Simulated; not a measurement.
## CuNi3: exchange against strain, a fit and a prediction

How does one exchange coupling of CuNi3 follow strain? One row of the series is withheld as a test of the fit.

Main program and level: unnamed code; PBEsol; plane-wave spin-polarised DFT, collinear, PAW, exchange couplings from one run's states; PAW set soft_1.

In doubt: couplings from runs with rigid moments are approximate, which bears on exchange couplings and what follows from them.

## (1) Set-up

It takes space group I4/mmm (No. 139, tetragonal). The conventional cell has a = 3.512 Å, b = 3.512 Å, c = 6.938 Å, α = 90.00°, β = 90.00°, γ = 90.00°. Cu has 12 Ni at 2.47 to 2.48 Å nearest. Nearest to Ni lie 8 Ni at 2.47 to 2.48 Å and 4 Cu at 2.47 Å. Ni has 8 Ni at 2.47 Å and 4 Cu at 2.48 Å nearest. Farther neighbours are not listed.

## (2) The reference run

Input file input.yaml:

```yaml
crystal:
  lattice:
    - [-1.75621184, 1.75621184, 3.46917857]
    - [1.75621184, -1.75621184, 3.46917857]
    - [1.75621184, 1.75621184, -3.46917857]
  atoms:
    - { symbol: Cu, position: [0.0, 0.0, 0.0] }
    - { symbol: Ni, position: [0.75, 0.25, 0.5], spin: 0.5 }
    - { symbol: Ni, position: [0.25, 0.75, 0.5], spin: 0.5 }
    - { symbol: Ni, position: [0.5, 0.5, 0.0], spin: 0.5 }
magnetization:
  spin_polarized: true
kpoints:
  mp_grid: { grid: [16, 16, 16] }
  band_path:
    path:
      - [0.0, 0.0, 0.0]
      - [0.0, 0.0, 0.5]
      - [0.25, 0.25, 0.25]
      - [0.0, 0.5, 0.0]
      - [0.0, 0.0, 0.0]
      - [0.5, 0.5, -0.5]
      - [0.3140679016, 0.6859320984, -0.3140679016]
    npoints: 11
hamiltonian:
  xc: pbesol
  pseudopotentials: { kind: paw, paw: { folder: soft_1 }, xc_functional: pbe }
scf:
  occupations: { method: fermi_dirac, width: 0.1 }
  lower_state_search: "off"
output:
  write_bands: true
  eigenstates:
    nscf_kmesh: { grid: [16, 16, 16] }
    top_band: c74
    exchange_couplings: { magnetic: [{ species: Ni }] }
checkpoint:
  read: ground.run
```

Command:

```sh
$ dft run input.yaml --threads 4 --pin off --max-ram 8192MiB --backend cpu --events-out ev --progress --plain --runs-dir out
```

Numbers of over 12 decimals in the logs are rounded to 6 here.

What it wrote:

```text
[...]
k-point 0 ↑: bands = [... 33 lower, 17.5703, 17.6502, 17.6502, 17.8484, 20.4468, 25.6061, 25.6061, 25.6678, ... 4 higher]
  k-point 1 ↑: bands = [... 33 lower, 17.4302, 17.5274, 17.6247, 17.7960, 20.7712, 24.8464, 24.9388, 25.2717, ... 4 higher]
  k-point 2 ↑: bands = [... 33 lower, 17.3056, 17.4073, 17.5357, 17.6992, 21.5559, 23.6093, 23.7154, 24.7015, ... 4 higher]
  k-point 348 ↓: bands = [... 33 lower, 17.8390, 18.2044, 18.2894, 18.2894, 18.5122, 20.1442, 20.1442, 27.1428, ... 4 higher]
[key lines of the parts left out:]
SCF converged after 2 iterations
Magnetization: 1.4593 μB (37.2297 up, 35.7703 down)
Free energy (F): -24003.678437 eV
Fermi energy:    18.047852 eV
```

Elapsed: 4.4 min, on 4 threads of Arm Neoverse V2, shared host; peak memory 2.1 GiB.

No rotation is typed; constrained moments failed or did not fit here, and the run fell back to rigid ones.

The state is ferromagnetic, the couplings are taken by the formula for rigid moments, and E = −Σ J_ij e_i·e_j over ordered pairs of unit vectors. The series follows the Ni–Ni pairs at 2.47 Å that are the strongest in this run. The other runs scale the cell and the atoms with it by 1 + ε, without relaxing, and converge the same order anew.

## (3) The series

| strain ε (%) | J (meV) | mean-field temperature (K) | largest moment (μB) | cheapest rotation on the mesh | gap |
| --- | --- | --- | --- | --- | --- |
| -4 | 2.267 | 193 | 0.45 | not negative | none |
| -2 | 2.55 | 213 | 0.49 | not negative | none |
| -1 | ? | ? | ? | ? | ? |
| 0 | 2.803 | 228 | 0.52 | not negative | none |
| +1 | 2.92 | 235 | 0.54 | not negative | none |
| +2 | 3.02 | 240 | 0.56 | not negative | none |
| +4 | 3.225 | 249 | 0.59 | not negative | none |

The cheapest rotation is the lowest energy of a small turn of the moments; a negative one marks a state that is not the lowest by its couplings. Wanted: J at strain ε = -1 %.

## (4) The fit

J is a net of several terms, and no law is assured; as a first guess try a power of the distance, |J| ∝ d^(−n), a straight line of ln|J| against ln(1 + ε): ln|J| = a + b ln(1 + ε), with n = −b.

| x = ln(1 + ε) | y = ln\|J\| | x − x̄ | y − ȳ | fit |
| --- | --- | --- | --- | --- |
| -0.04082 | 0.8185 | -0.0421 | -0.204 | 0.8366 |
| -0.02020 | 0.9361 | -0.0215 | -0.0861 | 0.9274 |
| 0 | 1.031 | -0.00132 | 0.00852 | 1.016 |
| 0.009950 | 1.072 | 0.00863 | 0.0494 | 1.060 |
| 0.01980 | 1.105 | 0.0185 | 0.0831 | 1.104 |
| 0.03922 | 1.171 | 0.0379 | 0.149 | 1.189 |

With x̄ = 0.001325 and ȳ = 1.022, least squares gives b = Σ(x − x̄)(y − ȳ)/Σ(x − x̄)² = 4.404 and a = ȳ − b x̄ = 1.016. At x = -0.01005 the line gives y = 0.9721, so J = 2.64 meV.

## (5) What came out

| Quantity | Value |
| --- | --- |
| J predicted by the fit | 2.64 meV |
| J of the withheld run | 2.68 meV |
| mean-field temperature of the withheld run | 221 K |
| largest moment of the withheld run | 0.504 μB |
| its cheapest rotation and gap | not negative, none |

In words: The fit predicts 2.64 meV, and the withheld run gave 2.68 meV: a miss of 1.4 %. The line holds the rows used within 2 % of J. The mean exponent is n = -4.4; between neighbouring rows it runs from -5.7 to -3.4. This coupling grows as the lattice expands, against what falling overlap alone would give.

To bear in mind: Computed site moments are counted inside spheres whose size follows the cell. Couplings at rigid moments can miss size and sign. Atoms were strained with the cell and not relaxed. Temperatures are mean-field values for classical spins, which lie above the model's own transition. Against total energies, removing the moments altogether costs 13 meV a magnetic atom in free energy at this smearing and 24 meV at zero width, no more than the order of the 30 meV that disordering costs in the model, so a model of fixed moments is doubtful. The cell is a computed entry of a database, at its computed volume; whether it is the phase that this substance takes at low temperature was not checked, so the results belong to this structure alone. The program's own search for lower states was off in the run that this rests on.

[Logs and program files are shortened in this print: banners, set-up blocks, solver, clock and traceback lines can be left out without a mark of their own.]

[Logs are printed without paths, hosts, clocks, repeated set-up lines and the standing remarks that a program may print on its own settings, such as how far it seeks lower states.]

[Hosts, paths, dates, database ids (printed as entryN), source tags and the programs' standing remarks are cut or masked in the printed files.]

[Where a cell is said to come from a database of computed structures, the database is the Materials Project.]
